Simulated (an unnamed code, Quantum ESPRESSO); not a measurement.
# The valence band of InAs as photoemission sees it, part 2 of 6

Wanted: projected DOS of InAs, weighted into photoemission and X-ray emission spectra, at several levels of theory.

What experiments report for this system:
- Spin–orbit splitting, valence-band spin-orbit splitting at Gamma: 0.38 eV (literature data; literature handbook value quoted for comparison with the calculation; temperature not stated). Quoted in “A single-source precursor approach to solution processed indium arsenide thin films”, 2016, pmc:5059786.

The unnamed code and Quantum ESPRESSO 7.5; DFT, PBE, plane-wave PAW, default files, scalar-relativistic (the session's first sound run).

So far. Step 2 (The base run): At this lattice the functional leaves a pressure of 4.3 GPa, which widens the bands against the functional's own equilibrium. At the Fermi level the DOS is 0.00 states/eV a cell, a small value.

The database entry behind the starting cell differs from later determinations by our own check (about 0.4 % short), so it need not match the best structure at ambient conditions.

## Step 3: With spin–orbit coupling

This step: DFT, PBE, plane-wave PAW, default files, with spin-orbit coupling (unnamed code).

Spin–orbit coupling splits and shifts levels of heavy atoms, so the bands are solved again with spinors.

Contents of input.yaml:

```yaml
crystal:
  lattice:
    - [0.0, 3.018, 3.018]
    - [3.018, 0.0, 3.018]
    - [3.018, 3.018, 0.0]
  atoms:
    - { symbol: In, position: [0.0, 0.0, 0.0] }
    - { symbol: As, position: [0.75, 0.75, 0.75] }
kpoints:
  mp_grid: { grid: [12, 12, 12] }
  band_path:
    path:
      - [[0.0, 0.0, 0.0], [-0.5, -0.5, 0.0], [-0.375, -0.375, 0.25]]
      - [[-0.375, 0.0, 0.375], [0.0, 0.0, 0.0], [0.0, 0.0, 0.5], [-0.5, -0.25, 0.25], [-0.5, -0.5, 0.0]]
    npoints: 15
scf:
  occupations: { method: fermi_dirac, width: 0.05 }
  n_extra_bands: 16
hamiltonian:
  xc: pbe
  pseudopotentials: { kind: paw_fr }
output:
  forces: true
  stress: true
  dos:
    projected: true
    de: 0.05
    e_range: [-30, 12]
    nscf_kmesh: { grid: [18, 18, 18] }
    method: { smearing: { sigma: 0.08, scheme: gaussian } }
  fatbands: true
magnetization:
  noncollinear: true
  spin_orbit: true
```

Command:

```sh
$ dft run input.yaml --threads 4 --pin off --max-ram 8192MiB --backend cpu --events-out ev --progress --plain --runs-dir out
```

Numbers of over 12 decimals in the logs are rounded to 6 here.

Output:

```text
[...]
non-collinear run that drives no moment, with spin-orbit: no starting moment large enough to seed its density (crystal.atoms[].spin), no starting occupations that ask for one, no magnetisation constraint and no magnetic field, so the semilocal B_xc is pinned to zero
Crystal: 2 atoms, lattice volume = 54.978 Å³
Basis set: ecut = 420 eV, 1067 PW (Γ), exchange–correlation on 60×60×60 points (8 copies of the dense FFT grid, shifted against one another)
Bands: 44, of which v1, the nominal top of the filled ones, is band 28 counted from 1 (27 counted from 0)
Symmetry: 24 space group operations + 24 with time reversal
[...]
k-points: 72 of 1728 (time reversal used)
Projection manifold: j_resolved (fully-relativistic pseudo-atomic orbitals)
[...]
SCF iter   1: F=—  HF=-10456.526691 eV  |F-HF|=—  |Δ(HF+E_count)|=         —  Δρ=2.98e-2  dr2=3.83e-1  dr2_m=0.00e0 (ungated)  ethr=3.10e-3  |M|=0.00e0 ∫|m|=0.00e0 μB  |m|>n=0.0e0 m-floor=0.0e0 τ_xc=0.0e0  β_m=0.30  ⟨swp⟩=7.6  Hψ=15806  notcnv=0  defer=240
[...]
SCF iter   7: F=-10456.468627 eV  HF=-10456.468627 eV  |F-HF|=3.55e-8  |Δ(HF+E_count)|=   1.18e-6  Δρ=1.22e-5  dr2=8.32e-8  dr2_m=0.00e0 (ungated)  ethr=3.57e-10  |M|=0.00e0 ∫|m|=0.00e0 μB  |m|>n=0.0e0 m-floor=0.0e0 τ_xc=0.0e0  ⟨swp⟩=9.3  Hψ=17827  notcnv=0
SCF 1 converged in 7 iterations: F = -10456.468627 eV  dr2 = 8.32e-8
[...]
NSCF: frozen V_eff on 92 k-points
[...]
SCF converged after 7 iterations
Magnetization: |M| = 0.0000 μB,  M = (+0.0000, +0.0000, +0.0000) μB
Absolute magnetization: 0.0000 μB (∫|m|)
  site 0: m = (+0.0000, +0.0000, +0.0000) μB, |m| = 0.0000 μB  (R = 1.08 Å)
  site 1: m = (+0.0000, +0.0000, +0.0000) μB, |m| = 0.0000 μB  (R = 1.08 Å)
Free energy (F): -10456.468627 eV
[...]
Internal energy: -10456.468432 eV  (E = F + TS)
E sigma→0 (E₀):  -10456.468529 eV
Entropy (-TS):   -0.000195 eV (-0.097 meV/atom)
Fermi energy:    8.087824 eV
[...]
--- Stress (GPa, compression-positive) ---
        4.216771      -0.000000      -0.000000
        0.000000       4.216771       0.000000
       -0.000000       0.000000       4.216771
  P = ⅓ Tr σ = 4.2168 GPa (42.168 kbar)
--- Band table (eV; the first three rows and the last of 72) ---
  k-point 0: bands = [... 24 lower, 7.7532, 7.7532, 8.0323, 8.0323, 8.0323, 8.0323, 11.5202, 11.5202, ... 12 higher]
  k-point 1: bands = [... 24 lower, 7.7042, 7.7042, 7.9376, 7.9449, 8.7640, 8.7640, 11.6533, 11.6533, ... 12 higher]
  k-point 2: bands = [... 24 lower, 7.4782, 7.4782, 7.7138, 7.7253, 9.1819, 9.1819, 12.0627, 12.0627, ... 12 higher]
  k-point 71: bands = [... 24 lower, 4.8948, 4.9608, 4.9947, 5.0923, 12.0525, 12.2181, 12.2338, 12.2506, ... 12 higher]
```

Elapsed: 78 s, on 4 threads of Arm Neoverse N1, shared host; peak memory 0.78 GiB.

This step gave:

```
free energy             : -10456.4686 eV
energy at zero smearing : -10456.4685 eV
Fermi energy            : 8.088 eV
pressure                : 4.217 GPa
DOS at the Fermi level  : 0.0043 states/eV/cell
```

The electronic bands at the labelled points (eV, zero at the Fermi level; # counts the bands kept):

```csv
point,#5,#6,#7,#8,#9,#10,#11,#12
Γ,-0.38,-0.38,-0.10,-0.10,-0.10,-0.10,3.39,3.39
0.47 of the way,-1.58,-1.58,-1.50,-1.50,2.17,2.17,2.55,2.55
X,-2.56,-2.56,-2.55,-2.55,1.34,1.34,1.86,1.86
0.53 of the way,-3.02,-3.00,-2.44,-2.44,1.61,1.64,2.56,2.58
U,-3.51,-3.50,-2.18,-2.17,1.91,1.91,4.05,4.10
jump to K,-3.51,-3.50,-2.18,-2.17,1.91,1.91,4.05,4.10
0.53 of the way,-2.09,-2.07,-0.72,-0.71,2.05,2.08,4.06,4.23
Γ,-0.38,-0.38,-0.10,-0.10,-0.10,-0.10,3.39,3.39
0.47 of the way,-0.86,-0.86,-0.62,-0.61,1.07,1.07,4.23,4.23
L,-1.34,-1.34,-1.08,-1.08,0.76,0.76,4.38,4.38
0.47 of the way,-2.87,-2.85,-1.80,-1.77,2.48,2.48,3.84,3.89
W,-3.23,-3.17,-3.13,-3.04,3.92,4.09,4.10,4.12
0.47 of the way,-2.96,-2.94,-2.88,-2.83,2.34,2.42,2.78,2.85
X,-2.56,-2.56,-2.55,-2.55,1.34,1.34,1.86,1.86
```

Of the projections kept (In s, In p, As s, As p, not projected), the largest for each band there; the rest of the weight can lie on other orbitals:

```csv
point,#5,#6,#7,#8,#9,#10,#11,#12
Γ,In s 0.63,In s 0.63,As p 0.90,As p 0.90,As p 0.90,As p 0.90,In p 0.86,In p 0.86
X,As p 0.69,As p 0.69,As p 0.67,As p 0.67,In p 0.69,In p 0.69,As p 0.43,As p 0.43
U,As p 0.58,As p 0.59,As p 0.70,As p 0.70,In p 0.44,In p 0.41,As p 0.38,As p 0.38
K,As p 0.58,As p 0.59,As p 0.70,As p 0.70,In p 0.44,In p 0.41,As p 0.38,As p 0.38
Γ,In s 0.63,In s 0.63,As p 0.90,As p 0.90,As p 0.90,As p 0.90,In p 0.86,In p 0.86
L,As p 0.77,As p 0.77,As p 0.79,As p 0.79,In s 0.38,In s 0.38,In p 0.64,In p 0.64
```

Maxima picked by a test of local sharpness, so broad peaks and shoulders can be missing; peaks within 0.45 eV of a curve's cut are left out. Valence peaks, by row:

```csv
photon energy (eV),binding energy (eV),height (% of the maximum within 13 eV),main shell,its share (%)
21.2,10.45,5.849,In 5p,72.18
21.2,5.75,44.55,As 4p,95.47
21.2,1.95,100,As 4p,89.75
100,14.35,454.8,In 4d,99.29
100,10.5,53.99,As 4s,54.82
100,5.75,25.38,In 5s,44.52
100,2.25,23.32,As 4p,66.21
1487,14.35,456.6,In 4d,99.38
1487,10.55,48.65,As 4s,46.94
1487,5.75,28.08,As 4p,39.81
1487,2.2,33.24,As 4p,70.03
5415,14.35,338.7,In 4d,97.62
5415,10.45,100,As 4s,73.32
5415,5.75,64.82,In 5s,59.94
5415,2.3,52.92,As 4p,58.86
9252,14.35,177.1,In 4d,95.16
9252,10.45,100,As 4s,80.32
9252,5.75,67.58,In 5s,69.96
9252,2.35,42.16,As 4p,50.61
```

Spectra as before, but with a recipe of its own (widths, and in some runs the light), which changes peak heights and what is resolved: Gaussian 0.35 eV, Lorentzian 0.1 eV plus 0.08 times the binding energy, unpolarised light, analyser at 90°, Fermi edge at 77 K; some photon energies differ too.

Side by side:

```csv
quantity,this run,base run,difference
DOS at the Fermi level (states/eV/cell),0.0043,4.000e-4,0.0039
```

## Step 4: With LDA

This step: DFT, LDA, plane-wave PAW, default files, scalar-relativistic (unnamed code).

The run is repeated with LDA on the same cell, to see how much the levels hang on the functional.

input.yaml, the sections that differ from step 3:

```yaml
scf:
  occupations: { method: fermi_dirac, width: 0.05 }
  n_extra_bands: 8
hamiltonian:
  xc: lda
  pseudopotentials: { kind: paw }
output:
  forces: true
  stress: true
  dos:
    projected: true
    de: 0.05
    e_range: [-30, 12]
    nscf_kmesh: { grid: [18, 18, 18] }
  fatbands: true
# crystal, kpoints: as in step 3
# magnetization: removed
```

Output:

```text
[...]
Crystal: 2 atoms, lattice volume = 54.978 Å³
Basis set: ecut = 420 eV, 1067 PW (Γ)
Bands: 22, of which v1, the nominal top of the filled ones, is band 14 counted from 1 (13 counted from 0)
Symmetry: 24 space group operations
[...]
k-points: 72 of 1728 (time reversal used)
[...]
SCF iter   1: F=—  HF=-10231.254233 eV  |F-HF|=—  |Δ(HF+E_count)|=         —  Δρ=6.87e-3  dr2=2.17e-2  ethr=1.77e-3  ⟨swp⟩=6.0  Hψ=8078  notcnv=0  defer=1
[...]
SCF iter   6: F=-10231.245774 eV  HF=-10231.245774 eV  |F-HF|=3.03e-9  |Δ(HF+E_count)|=   4.78e-9  Δρ=3.15e-6  dr2=3.78e-9  ethr=3.57e-10  ⟨swp⟩=8.3  Hψ=7289  notcnv=0
SCF 1 converged in 6 iterations: F = -10231.245774 eV  dr2 = 3.78e-9
[...]
SCF converged after 6 iterations
Free energy (F): -10231.245774 eV
[...]
Internal energy: -10231.245531 eV  (E = F + TS)
E sigma→0 (E₀):  -10231.245653 eV
Entropy (-TS):   -0.000243 eV (-0.122 meV/atom)
Fermi energy:    7.700742 eV
[...]
--- Stress (GPa, compression-positive) ---
       -0.297638      -0.000000       0.000000
        0.000000      -0.297638       0.000000
       -0.000000       0.000000      -0.297638
  P = ⅓ Tr σ = -0.2976 GPa (-2.976 kbar)
--- Band table (eV; the first three rows and the last of 72) ---
  k-point 0: bands = [... 10 lower, -4.3676, 7.1929, 7.6062, 7.6062, 7.6062, 11.4434, 11.4434, 11.4434, ... 4 higher]
  k-point 1: bands = [... 10 lower, -4.2935, 6.2281, 7.5125, 7.5125, 8.3136, 11.4644, 11.5804, 11.5804, ... 4 higher]
  k-point 2: bands = [... 10 lower, -4.0800, 5.0044, 7.2856, 7.2856, 8.7157, 11.8251, 11.8930, 11.8930, ... 4 higher]
  k-point 71: bands = [... 10 lower, -2.2729, 1.8001, 4.6049, 4.6795, 11.7456, 11.8224, 12.4896, 13.5903, ... 4 higher]
```

The job ended after 14 s (4 threads; peak memory 0.43 GiB).

Numbers from this step:

| Item | Value |
| --- | --- |
| free energy | -10231.2458 eV |
| energy at zero smearing | -10231.2457 eV |
| Fermi energy | 7.701 eV |
| pressure | -0.2976 GPa |
| share of occupied states in no projected shell | 0.0018 of the occupied states in the window |
| DOS at the Fermi level | 7.00e-4 states/eV/cell |

Electronic bands along the path, in eV, zero at the Fermi level; # counts the bands kept:

```csv
point,#1,#2,#3,#4,#5,#6,#7,#8
Γ,-12.12,-0.56,-0.14,-0.14,-0.14,3.70,3.70,3.70
0.47 of the way,-11.40,-3.72,-1.48,-1.48,2.12,2.48,5.83,5.83
X,-10.07,-6.09,-2.50,-2.50,1.28,1.81,8.89,9.03
0.53 of the way,-10.06,-6.05,-2.97,-2.39,1.57,2.53,7.92,8.29
U,-10.09,-5.95,-3.47,-2.12,1.85,4.05,7.05,7.22
jump to K,-10.09,-5.95,-3.47,-2.12,1.85,4.05,7.05,7.22
0.53 of the way,-11.33,-4.10,-2.03,-0.66,2.00,4.11,4.48,4.94
Γ,-12.12,-0.56,-0.14,-0.14,-0.14,3.70,3.70,3.70
0.47 of the way,-11.57,-3.70,-0.67,-0.67,0.98,4.38,4.38,4.72
L,-10.62,-6.01,-1.15,-1.15,0.66,4.48,4.48,6.56
0.47 of the way,-10.38,-5.88,-2.83,-1.74,2.42,3.84,5.55,6.78
W,-10.02,-5.95,-3.14,-3.07,4.00,4.08,4.74,5.84
0.47 of the way,-10.04,-6.01,-2.88,-2.84,2.34,2.78,6.93,7.29
X,-10.07,-6.09,-2.50,-2.50,1.28,1.81,8.89,9.03
```

Of the projections kept (In s, In p, As s, As p, not projected), the largest for each band there; the rest of the weight can lie on other orbitals:

```csv
point,#1,#2,#3,#4,#5,#6,#7,#8
Γ,As s 0.63,In s 0.63,As p 0.89,As p 0.89,As p 0.89,In p 0.87,In p 0.87,In p 0.87
X,As s 0.70,In s 0.51,As p 0.68,As p 0.68,In p 0.70,As p 0.44,not projected 0.82,In p 0.65
U,As s 0.69,In s 0.52,As p 0.58,As p 0.70,In p 0.43,As p 0.39,not projected 0.56,In p 0.60
K,As s 0.69,In s 0.52,As p 0.58,As p 0.70,In p 0.43,As p 0.39,not projected 0.56,In p 0.60
Γ,As s 0.63,In s 0.63,As p 0.89,As p 0.89,As p 0.89,In p 0.87,In p 0.87,In p 0.87
L,As s 0.64,As p 0.47,As p 0.77,As p 0.77,In s 0.37,In p 0.64,In p 0.64,not projected 0.64
```

The electronic bands as a text plot (rows in eV, shown from -8.0 to 3.7 only):

```
    3.5 |**                        *****                *  **
    3.0 |  **           *                              *    **
    2.5 |    *****     *    ****                      *      **
    2.0 |    ***  *****  ***    **                   *        ***
    1.5 |   *   *********         **                *          **
    1.0 |  *                        *     *****    *
    0.5 | *                          *  **     ****
    0.0 |*                           ***
   -0.4 | **                     *****  *****
   -0.9 |*  **                 **  *  **     ******
   -1.4 | *   *             ***  **  *  *         ****
   -1.9 |  *   ***        **        *    *         ** **
   -2.4 |   *     ********      *  *                 *  *      **
   -2.9 |    *         *      **          *           *  ******
   -3.4 |               ******    *        *           ****
   -3.9 |     *                  *          *
   -4.3 |      **               *            *
   -4.8 |        *             *              *
   -5.3 |         *          **
   -5.8 |          **   *****                  ****************
   -6.3 |            ***                                       **
   -6.8 |
   -7.3 |
   -7.8 |
         Γ           X  U|K            Γ         L        W     X
```

Simulated valence spectra by photon energy, shown to 13 eV, since a deeper line would dwarf them at some energies; the 100 % can be that line's tail at the edge; this run's widths, added to any smearing of the DOS itself: Gaussian 0.3 eV, Lorentzian 0.1 eV plus 0.08 an eV of depth. Table of intensity by binding energy, zero at the Fermi level; values in % of the maximum within 13 eV:

```csv
binding energy (eV),21.2 eV,40.8 eV,1486.7 eV,2150 eV,9251.7 eV
-1,1.49,1.31,1.68,1.82,1.20
0,6.12,2.13,3.37,3.78,2.61
1,69.1,11.2,24.1,28.1,20.4
2,100.0,15.7,35.7,42.4,35.2
3,69.2,12.1,27.5,33.1,31.7
4,16.6,5.56,11.7,14.4,19.1
5,23.6,7.77,18.3,23.1,35.8
6,36.2,10.6,26.6,34.0,55.8
7,4.05,5.64,7.80,8.83,9.06
8,1.68,7.03,8.69,9.54,8.24
9,1.50,10.6,14.1,15.9,16.4
10,4.44,23.3,40.9,50.4,73.3
11,4.08,31.0,49.1,59.0,78.6
12,-,43.5,49.3,52.4,36.9
```

Spectra as before, but with a recipe of its own (widths, and in some runs the light), which changes peak heights and what is resolved: Gaussian 0.3 eV, Lorentzian 0.1 eV plus 0.08 times the binding energy, linear light, analyser at 0°, Fermi edge at 20 K; some photon energies differ too.

The two runs compared:

```csv
quantity,this run,base run,difference
DOS at the Fermi level (states/eV/cell),7.000e-4,4.000e-4,3.0e-4
```

(Part 2 of 6 ends here.)

[Logs are printed without paths, hosts, clocks, repeated set-up lines and the standing remarks that a program may print on its own settings, such as how far it seeks lower states.]

[Hosts, paths, dates, database ids (printed as entryN), source tags and the programs' standing remarks are cut or masked in the printed files.]

[Maps of the electrostatic potential energy from the unnamed code leave out the sawtooth potential of an applied field or a dipole correction, so their vacuum need not be flat; work functions include it.]

[Peak lists hold at most the 14 tallest peaks of each spectrum; further lines can be left out.]
